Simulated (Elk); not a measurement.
## Electronic structure of magnetic Sr2CrO4

Aim: the bands and densities of states of Sr2CrO4 in the lowest state of several starts.

Calculated with Elk 11.2.3 (patched build); PBE with U = 3.50 eV on Cr d; all-electron APW+lo, Dirac cores, scalar-relativistic bands.

## (1) Set-up

Symmetry: I4/mmm, No. 139, tetragonal system. The conventional cell has a = 3.772 Å, b = 3.772 Å, c = 12.632 Å, α = 90.00°, β = 90.00°, γ = 90.00°. Sr has 9 O at 2.49 to 2.67 Å nearest. Nearest to Cr lie 6 O at 1.89 to 1.97 Å. O has 1 Cr at 1.97 Å and 5 Sr at 2.49 to 2.67 Å nearest. Nearest to O lie 2 Cr at 1.89 Å and 4 Sr at 2.64 Å. Farther neighbours and most contacts between anions are not listed.

The cell comes from a database of computed structures and need not be the stable phase.

## (2) The magnetic state

Bands and densities of states are read from a converged potential, so the magnetic state comes first.

This is the lowest of the starts that converged (ferro +).

The last three numbers of an atom's line are a seed field in its sphere. It points against the wanted moment and shrinks by the factor reducebf each loop.

elk.in reads:

```
tasks
  0

xctype
  20

rgkmax
  7.0

nempty
  8

swidth
  0.001837

reducebf
  0.6

epsengy
  1e-05

maxscl
  100

lmaxi
  3

lmaxo
  10

lmaxapw
  10

spinpol
  .true.

sppath
  './'

avec
  -3.56431066293 3.56431066293 11.93586460181
  3.56431066293 -3.56431066293 11.93586460181
  3.56431066293 3.56431066293 -11.93586460181

atoms
  3
  'Sr.in'
  2
  0.6462802200 0.6462802200 0.0000000000   0.000000 0.000000 0.000000
  0.3537197800 0.3537197800 0.0000000000   0.000000 0.000000 0.000000
  'Cr.in'
  1
  0.0000000000 0.0000000000 0.0000000000   0.000000 0.000000 -0.300000
  'O.in'
  4
  0.8436843200 0.8436843200 0.0000000000   0.000000 0.000000 0.000000
  0.1563156800 0.1563156800 0.0000000000   0.000000 0.000000 0.000000
  0.5000000000 0.0000000000 0.5000000000   0.000000 0.000000 0.000000
  0.0000000000 0.5000000000 0.5000000000   0.000000 0.000000 0.000000

ngridk
  8 8 8

dft+u
  1 1
  2 2 0.128623 0.000000
```

Started as:

```console
> OMP_NUM_THREADS=4 elk
```

Numbers of over 12 decimals in the logs are rounded to 6 here.

What it wrote:

```text
Warning(init1): few empty states an atom for a second variation :    8.000000000
 they are its basis, with spin, DFT+U, afieldc (12 by default), in Hartree-Fock and RDMFT; 30 and more for pressures

--- INFO.OUT ---
┌─────────────────────────┐
│ Elk code version 11.2.3 │
└─────────────────────────┘

All units are atomic (Hartree, Bohr, etc.)

┌─────────────────────────────────────────────────┐
│ Ground-state run starting from atomic densities │
└─────────────────────────────────────────────────┘

Lattice vectors :
  -3.564310663       3.564310663       11.93586460
   3.564310663      -3.564310663       11.93586460
   3.564310663       3.564310663      -11.93586460

Species : 1 (Sr)
 parameters loaded from : Sr.in
 name : strontium
 nuclear charge    :   -38.00000000
 electronic charge :    38.00000000
 atomic mass :    159721.4892
 muffin-tin radius :    2.600000000
 number of radial points in muffin-tin :   1193
 inner part over the whole radius :   0.9909106339E-02
 number on inner part of muffin-tin    :    847
 approximate nuclear radius :   0.8067967193E-04
 number of mesh points to nuclear radius :    415
 atomic positions (lattice), magnetic fields (Cartesian) :
  1 :  -0.35371978 -0.35371978  0.00000000    0.00000000  0.00000000  0.00000000
  2 :   0.35371978  0.35371978  0.00000000    0.00000000  0.00000000  0.00000000

Species : 2 (Cr)
 parameters loaded from : Cr.in
 name : chromium
 nuclear charge    :   -24.00000000
 electronic charge :    24.00000000
 atomic mass :    94783.09202
 muffin-tin radius :    2.008177522
 number of radial points in muffin-tin :    993
 inner part over the whole radius :   0.9919370139E-02
 number on inner part of muffin-tin    :    696
 approximate nuclear radius :   0.6987106690E-04
 number of mesh points to nuclear radius :    332
 atomic positions (lattice), magnetic fields (Cartesian) :
  1 :   0.00000000  0.00000000  0.00000000    0.00000000  0.00000000 -0.30000000

Species : 3 (O)
 parameters loaded from : O.in
 name : oxygen
 nuclear charge    :   -8.000000000
 electronic charge :    8.000000000
 atomic mass :    29165.12205
 muffin-tin radius :    1.506133141
 number of radial points in muffin-tin :    593
 inner part over the whole radius :   0.9779402460E-02
 number on inner part of muffin-tin    :    405
 approximate nuclear radius :   0.5115538663E-04
 number of mesh points to nuclear radius :    175
 atomic positions (lattice), magnetic fields (Cartesian) :
  1 :  -0.15631568 -0.15631568  0.00000000    0.00000000  0.00000000  0.00000000
  2 :   0.15631568  0.15631568  0.00000000    0.00000000  0.00000000  0.00000000
  3 :   0.50000000  0.00000000  0.50000000    0.00000000  0.00000000  0.00000000
  4 :   0.00000000  0.50000000  0.50000000    0.00000000  0.00000000  0.00000000

Total number of atoms per unit cell :    7
Total muffin-tin volume :    238.4125547
 ratio of muffin-tin to unit cell volume :   0.3930647940

Spin treatment :
 spin-polarised
 global magnetic field (Cartesian) :    0.000000000       0.000000000       0.000000000
 collinear magnetisation in z-direction

Number of Bravais lattice symmetries :   16
Number of crystal symmetries         :   16
Crystal has inversion symmetry
Real symmetric eigensolver will be used

k-point grid :      8     8     8
k-point offset :    0.000000000       0.000000000       0.000000000
k-point set is reduced with full crystal symmetry group
Total number of k-points :       59

Muffin-tin radius times maximum |G+k| :    7.000000000
 using average radius
Maximum |G+k| for APW functions       :    3.702945177
Maximum (1/2)|G+k|²                   :    6.855901494
Maximum |G| for potential and density :    12.00000000
Constant for pseudocharge density :    8
 order of it for each species :   15  15  15
 order of it for pair densities of each species (exact exchange by exxq0 0: 19) :   15  11   5
Radial integration step length :    1

G-vector grid sizes :     50    50    50
Number of G-vectors :    17737

Maximum angular momentum used for
 APW functions            :   10
 outer part of muffin-tin :   10
 inner part of muffin-tin :    3

Number of empty states         :     56
Total number of valence states :    172
Total number of core states    :     74

Third-order local-orbitals added for an l without core states : T
Total number of local-orbitals :     71

Exchange-correlation functional :     20     0     0
 Perdew-Burke-Ernzerhof, Phys. Rev. Lett. 77, 3865 (1996)
 gradient requirement :    1
 generalised gradient approximation (GGA)

DFT+U calculation
 fully localised limit (FLL)
 see Phys. Rev. B 52, R5467 (1995)
 species : 2 (Cr), l = 2, U =   0.12862300, J =   0.00000000

Smearing type :    3
 Fermi-Dirac
Smearing width :   0.1837000000E-02
Effective electronic temperature (K) :    580.0787206

Mixing type :    3
 Broyden mixing, J. Phys. A: Math. Gen. 17, L317 (1984)

Kohn-Sham potential initialised from atomic data

┌──────────────────────────────┐
│ Self-consistent loop started │
└──────────────────────────────┘

┌─────────────────┐
│ Loop number : 1 │
└─────────────────┘

Energies :
 Fermi                       :     0.271103
 sum of occupied eigenvalues :     -4510.9733371228
 electron kinetic            :      7910.3631942757
 core electron kinetic       :      7653.9006408945
 Coulomb                     :     -15328.999633632
 Coulomb potential           :     -12040.105594348
 nuclear-nuclear             :     -1010.4538046483
 electron-nuclear            :     -16618.955017672
 Hartree                     :      2300.4091886887
 Madelung                    :     -9308.9468364579
 xc potential                :     -381.16113154972
 xc effective B-field        :    -0.63666420155843E-01
 external B-field            :      0.000000
 exchange                    :     -287.94812709839
 correlation                 :     -5.963630
 DFT+U                       :     0.49604908129706E-01
 electron entropic           :    -0.74081280562562E-03
 total energy                :     -7712.4993326896
 (external B-field energy excluded from total)

Density of states at Fermi energy :    64.90379718
 (states/Hartree/unit cell)

Estimated indirect band gap :   0.7710189489E-03
 from k-point 30 to k-point 18
Estimated direct band gap   :   0.3568254663E-02
 at k-point 54

Charges :
 core                        :    74.00000000
 valence                     :    58.00000000
 interstitial                :    10.08735333
 muffin-tins (core leakage)
  species : 1 (Sr)
   atom 1                    :    35.95881598     (  0.2947362487E-04)
   atom 2                    :    35.95881598     (  0.2947362487E-04)
  species : 2 (Cr)
   atom 1                    :    20.26365668     ( -0.2103890910E-06)
  species : 3 (O)
   atom 1                    :    7.398411957     (  0.7362463328E-07)
   atom 2                    :    7.398411957     (  0.7362463328E-07)
   atom 3                    :    7.467267057     (  0.7507830802E-07)
   atom 4                    :    7.467267057     (  0.7507830802E-07)
 total in muffin-tins        :    121.9126467
 total calculated charge     :    131.9999757
 total charge                :    132.0000000
 error                       :   0.2427780407E-04

Moments :
 interstitial                :   0.4065009219
 muffin-tins
  species : 1 (Sr)
   atom 1                    :   0.2455957018E-01
   atom 2                    :   0.2455957018E-01
  species : 2 (Cr)
   atom 1                    :    1.440260590
  species : 3 (O)
   atom 1                    :   0.1003304063E-01
   atom 2                    :   0.1003304063E-01
   atom 3                    :   0.1069249570E-01
   atom 4                    :   0.1069249570E-01
 total in muffin-tins        :    1.530830803
 total moment                :    1.937331725

[... earlier loops left out ...]

┌──────────────────┐
│ Loop number : 28 │
└──────────────────┘

Energies :
 Fermi                       :     0.244478
 sum of occupied eigenvalues :     -4496.8410478010
 electron kinetic            :      7914.4157975597
 core electron kinetic       :      7652.6227977271
 Coulomb                     :     -15332.664849820
 Coulomb potential           :     -12029.488942109
 nuclear-nuclear             :     -1010.4538046483
 electron-nuclear            :     -16636.680986567
 Hartree                     :      2314.4699413957
 Madelung                    :     -9317.9203787650
 xc potential                :     -381.66423101744
 xc effective B-field        :    -0.103672
 external B-field            :      0.000000
 exchange                    :     -287.70244800269
 correlation                 :     -5.991888
 DFT+U                       :     0.120951
 electron entropic           :    -0.54743761498286E-03
 total energy                :     -7711.8229847677
 (external B-field energy excluded from total)

Density of states at Fermi energy :    48.23443262
 (states/Hartree/unit cell)

Estimated indirect band gap :   0.5267889900E-03
 from k-point 59 to k-point 27
Estimated direct band gap   :   0.1652203402E-02
 at k-point 19

Charges :
 core                        :    74.00000000
 valence                     :    58.00000000
 interstitial                :    10.66133181
 muffin-tins (core leakage)
  species : 1 (Sr)
   atom 1                    :    36.06947122     (  0.2868762767E-04)
   atom 2                    :    36.06947122     (  0.2868762767E-04)
  species : 2 (Cr)
   atom 1                    :    21.73328495     ( -0.2105990280E-06)
  species : 3 (O)
   atom 1                    :    6.828588883     (  0.8173281052E-07)
   atom 2                    :    6.828588883     (  0.8173281052E-07)
   atom 3                    :    6.904631520     (  0.8536499019E-07)
   atom 4                    :    6.904631520     (  0.8536499019E-07)
 total in muffin-tins        :    121.3386682
 total calculated charge     :    131.9999669
 total charge                :    132.0000000
 error                       :   0.3305586506E-04

Moments :
 interstitial                :   0.1601999320
 muffin-tins
  species : 1 (Sr)
   atom 1                    :   0.7026311068E-03
   atom 2                    :   0.7026311068E-03
  species : 2 (Cr)
   atom 1                    :    1.905720001
  species : 3 (O)
   atom 1                    :   0.1166080378E-01
   atom 2                    :   0.1166080378E-01
   atom 3                    :  -0.4526847823E-01
   atom 4                    :  -0.4526847823E-01
 total in muffin-tins        :    1.839909915
 total moment                :    2.000109846

┌──────────────────────────────┐
│ Self-consistent loop stopped │
└──────────────────────────────┘

Wrote STATE.OUT
```

It took 39 min on 4 threads of Arm Neoverse V1, shared host; peak memory 0.83 GiB; 2.5 h of CPU time.

Spin moment in the muffin-tin sphere by atom:

| atom | spin moment in the muffin-tin sphere (μB) |
| --- | --- |
| Sr1 | 0.00 |
| Sr2 | 0.00 |
| Cr3 | 1.91 |
| O4 | 0.01 |
| O5 | 0.01 |
| O6 | -0.05 |
| O7 | -0.05 |

Read from the output:

| Quantity | Value |
| --- | --- |
| density of states at the Fermi level | 1.773 states/eV/cell |
| moment between the spheres | 0.1602 μB |
| magnetization | 2.000 μB |
| final state | ferromagnetic |

## (3) Levels along a path and on the mesh

The potential is kept. Point names follow a standard table for this cell's lattice and can differ from other conventions. The density of states is interpolated from the levels on the mesh (so its value at the Fermi level can differ from the smeared one of the ground-state run), and the bands are solved anew along a path of special points.

elk.in: that of step 2 with these lines changed.

```diff
@@ -1,3 +1,7 @@
 tasks
-  0
+  10
+  20
+  15
+  33
+  73
 
@@ -52,3 +56,3 @@
   1
-  0.0000000000 0.0000000000 0.0000000000   0.000000 0.000000 -0.300000
+  0.0000000000 0.0000000000 0.0000000000   0.000000 0.000000 -0.000300
   'O.in'
@@ -66 +70,22 @@
   2 2 0.128623 0.000000
+
+wplot
+  300 60 1
+  -0.35000 0.25000
+
+plot1d
+  7 84
+  0.00000000 0.00000000 0.00000000
+  0.00000000 0.00000000 0.50000000
+  0.25000000 0.25000000 0.25000000
+  0.00000000 0.50000000 0.00000000
+  0.00000000 0.00000000 0.00000000
+  0.50000000 0.50000000 -0.50000000
+  0.27229376 0.72770624 -0.27229376
+
+plot3d
+  0 0 0
+  1 0 0
+  0 1 0
+  0 0 1
+  35 35 35
```

Started as:

```console
> OMP_NUM_THREADS=4 elk
```

What it wrote:

```text
┌─────────────────────────────────┐
│ Elk code version 11.2.3 started │
└─────────────────────────────────┘

Info(readinput): the functional depends on the density's gradient
 muffin-tin radial points multiplied by    2.00000
 (not where nrmtscf is given)

┌───────────────────┐
│ Current task : 10 │
└───────────────────┘
Info(checkmt): changed muffin-tin radius of species 2 (Cr) from   2.4000 to   2.0082
Info(checkmt): changed muffin-tin radius of species 3 (O) from   1.8000 to   1.5061

Info(writedos):
 Total density of states written to TDOS.OUT

 Partial density of states written to PDOS_Sss_Aaaaa.OUT
 for all species and atoms

 Spin-quantisation axis :    0.000000000       0.000000000       1.000000000

 Eigenvalues of a random matrix symmetrised with the site
 symmetries in the Yₗₘ basis written to ELMIREP.OUT for all
 species and atoms. Degenerate eigenvalues correspond to
 irreducible representations of each site symmetry group

 Interstitial density of states written to IDOS.OUT

 Fermi energy is at zero in plots

 DOS units are states/Hartree/unit cell

┌───────────────────┐
│ Current task : 20 │
└───────────────────┘

Info(bandstr):
 Band structure plot written to BAND.OUT

 Fermi energy is at zero in plot

 Vertex location lines written to BANDLINES.OUT

┌───────────────────┐
│ Current task : 15 │
└───────────────────┘

Warning(init1): few empty states an atom for a second variation :    8.000000000
 they are its basis, with spin, DFT+U, afieldc (12 by default), in Hartree-Fock and RDMFT; 30 and more for pressures

Info(writelsj):
 muffin-tin L, S and J expectation values written to LSJ.OUT

┌───────────────────┐
│ Current task : 33 │
└───────────────────┘

Info(rhoplot): 3D density plot written to RHO3D.OUT

┌───────────────────┐
│ Current task : 73 │
└───────────────────┘

Info(vecplot):
 3D magnetisation density written to MAG3D.OUT

┌──────────────────┐
│ Elk code stopped │
└──────────────────┘
```

Wall time 5.4 min (4 threads); peak memory 1.4 GiB.

The electronic bands at the labelled points (eV, zero at the Fermi level; # counts the bands kept):

| point | up #12 | up #13 | up #14 | up #15 | down #9 | down #10 | down #11 | down #12 |
| --- | --- | --- | --- | --- | --- | --- | --- | --- |
| Γ | -0.55 | -0.55 | -0.26 | -0.26 | -1.31 | -0.59 | -0.51 | -0.51 |
| halfway | -0.67 | -0.42 | -0.35 | 0.56 | -1.63 | -0.90 | -0.81 | -0.56 |
| X | -0.38 | 0.06 | 0.07 | 1.30 | -0.97 | -0.90 | -0.87 | -0.30 |
| 0.40 of the way | -0.41 | 0.06 | 0.07 | 1.31 | -1.05 | -0.90 | -0.75 | -0.33 |
| P | -0.58 | 0.06 | 0.06 | 1.32 | -1.18 | -0.90 | -0.52 | -0.52 |
| halfway | -0.76 | -0.27 | -0.07 | 1.09 | -1.41 | -1.25 | -0.79 | -0.66 |
| N | -0.96 | -0.52 | -0.11 | 1.01 | -1.94 | -1.16 | -0.96 | -0.71 |
| halfway | -0.61 | -0.51 | -0.40 | 0.26 | -1.38 | -1.14 | -0.86 | -0.52 |
| Γ | -0.55 | -0.55 | -0.26 | -0.26 | -1.31 | -0.59 | -0.51 | -0.51 |
| halfway | -0.63 | -0.63 | -0.11 | -0.11 | -1.26 | -1.00 | -0.59 | -0.59 |
| M | -0.66 | -0.66 | -0.01 | -0.01 | -1.24 | -1.24 | -0.65 | -0.65 |
| halfway | -0.94 | -0.41 | -0.23 | 0.14 | -1.48 | -1.35 | -0.88 | -0.59 |
| S | -0.87 | -0.50 | -0.14 | 0.98 | -1.95 | -1.14 | -1.06 | -0.67 |

The density of states has structure finer than the step of the table below, so its rows give means over 0.5 eV, whole bins alone (the curve runs from -9.52 to 6.75 eV). Peaks (eV: height): up -3.10: 5.05, -1.20: 4.85, -0.87: 5.19, -0.22: 4.89; down -2.78: 5.17, -1.74: 4.12, -1.09: 4.88, -0.60: 5.30; Sr1 p up -3.05: 0.0401, -1.20: 0.0415, -0.98: 0.0338, 6.69: 0.0435; Sr1 p down -3.70: 0.0314, -2.78: 0.0458, -1.09: 0.0533, -0.60: 0.0342; Cr3 d up -3.10: 1.06, -0.44: 1.34, -0.22: 1.93, 0.93: 1.03.

Density of states against energy, zero at the Fermi level; means over each step; 7 of 8 lines; values in states/eV/cell:

| energy (eV) | up | down | Sr1 p up | Sr1 p down | Cr3 d up | Cr3 d down | O4 p up |
| --- | --- | --- | --- | --- | --- | --- | --- |
| -7.0 | 0 | 0 | 0 | 0 | 0 | 0 | 0 |
| -6.5 | 0.00375 | 0 | 0 | 0 | 3.8e-4 | 0 | 1.1e-5 |
| -6.0 | 0.846 | 0.241 | 7.2e-4 | 1.2e-4 | 0.152 | 0.0218 | 0.00286 |
| -5.5 | 0.940 | 1.00 | 0.00369 | 0.00145 | 0.202 | 0.140 | 0.00404 |
| -5.0 | 2.17 | 1.10 | 0.0180 | 0.00729 | 0.551 | 0.167 | 0.0466 |
| -4.5 | 2.65 | 1.53 | 0.0256 | 0.0110 | 0.634 | 0.162 | 0.0562 |
| -4.0 | 1.76 | 2.02 | 0.0131 | 0.0146 | 0.450 | 0.141 | 0.0553 |
| -3.5 | 1.43 | 2.10 | 0.00701 | 0.0259 | 0.478 | 0.146 | 0.101 |
| -3.0 | 2.54 | 2.87 | 0.0197 | 0.0302 | 0.505 | 0.290 | 0.418 |
| -2.5 | 1.42 | 1.50 | 0.0104 | 0.0120 | 0.187 | 0.134 | 0.136 |
| -2.0 | 2.10 | 2.42 | 0.0121 | 0.0153 | 0.104 | 0.0749 | 0.255 |
| -1.5 | 2.47 | 2.98 | 0.0200 | 0.0222 | 0.0645 | 0.0513 | 0.480 |
| -1.0 | 4.51 | 3.92 | 0.0315 | 0.0339 | 0.255 | 0.0296 | 0.966 |
| -0.5 | 3.48 | 2.31 | 0.0171 | 0.0147 | 0.879 | 0.00907 | 0.618 |
| 0.0 | 2.08 | 3.5e-4 | 0.0115 | 0 | 0.899 | 0 | 0.192 |
| 0.5 | 0.557 | 0 | 0.00103 | 0 | 0.349 | 0 | 0.00737 |
| 1.0 | 1.02 | 0.00377 | 0.00228 | 0 | 0.690 | 0.00296 | 0.00156 |
| 1.5 | 0.105 | 0.188 | 9.2e-5 | 1.8e-5 | 0.0836 | 0.143 | 2.3e-4 |
| 2.0 | 0.247 | 0.327 | 7.3e-5 | 1.3e-4 | 0.190 | 0.245 | 0.00175 |
| 2.5 | 0.561 | 0.653 | 3.7e-4 | 4.1e-4 | 0.412 | 0.491 | 0.00957 |
| 3.0 | 0.409 | 2.24 | 5.6e-4 | 0.00180 | 0.280 | 1.67 | 0.0113 |
| 3.5 | 0.618 | 2.01 | 0.00137 | 0.00266 | 0.399 | 1.50 | 0.0299 |
| 4.0 | 0.798 | 1.76 | 0.00201 | 0.00250 | 0.491 | 1.32 | 0.0460 |
| 4.5 | 0.842 | 0.706 | 0.00202 | 0.00165 | 0.502 | 0.489 | 0.0408 |
| 5.0 | 0.382 | 0.925 | 4.0e-4 | 0.00244 | 0.194 | 0.581 | 0.00693 |
| 5.5 | 0.380 | 1.00 | 0.00131 | 0.00294 | 0.0738 | 0.516 | 0.00715 |
| 6.0 | 0.707 | 0.904 | 0.00629 | 0.00491 | 0.00940 | 0.200 | 0.0309 |

## (4) Summary of results

- state: ferromagnetic
- largest moment: 1.91 μB

Right at the Fermi level (the table gives means over its steps) the density of states is 1.5 states/eV a cell for spin up and 0 for spin down: one channel has a gap there. Within the window shown, the centres of the Cr3 d states of the two spins lie 3.0 eV apart, a rough measure of the splitting of the spins, to which the U adds. The state is the lowest of the starts that converged; no opposed start was among them. These are Kohn–Sham levels without spin–orbit coupling.

[Logs and program files are shortened in this print: banners, set-up blocks, solver, clock and traceback lines can be left out without a mark of their own.]

[Logs are printed without paths, hosts, clocks, repeated set-up lines and the standing remarks that a program may print on its own settings, such as how far it seeks lower states.]

[Hosts, paths, dates, database ids (printed as entryN), source tags and the programs' standing remarks are cut or masked in the printed files.]

[Where a cell is said to come from a database of computed structures, the database is the Materials Project.]
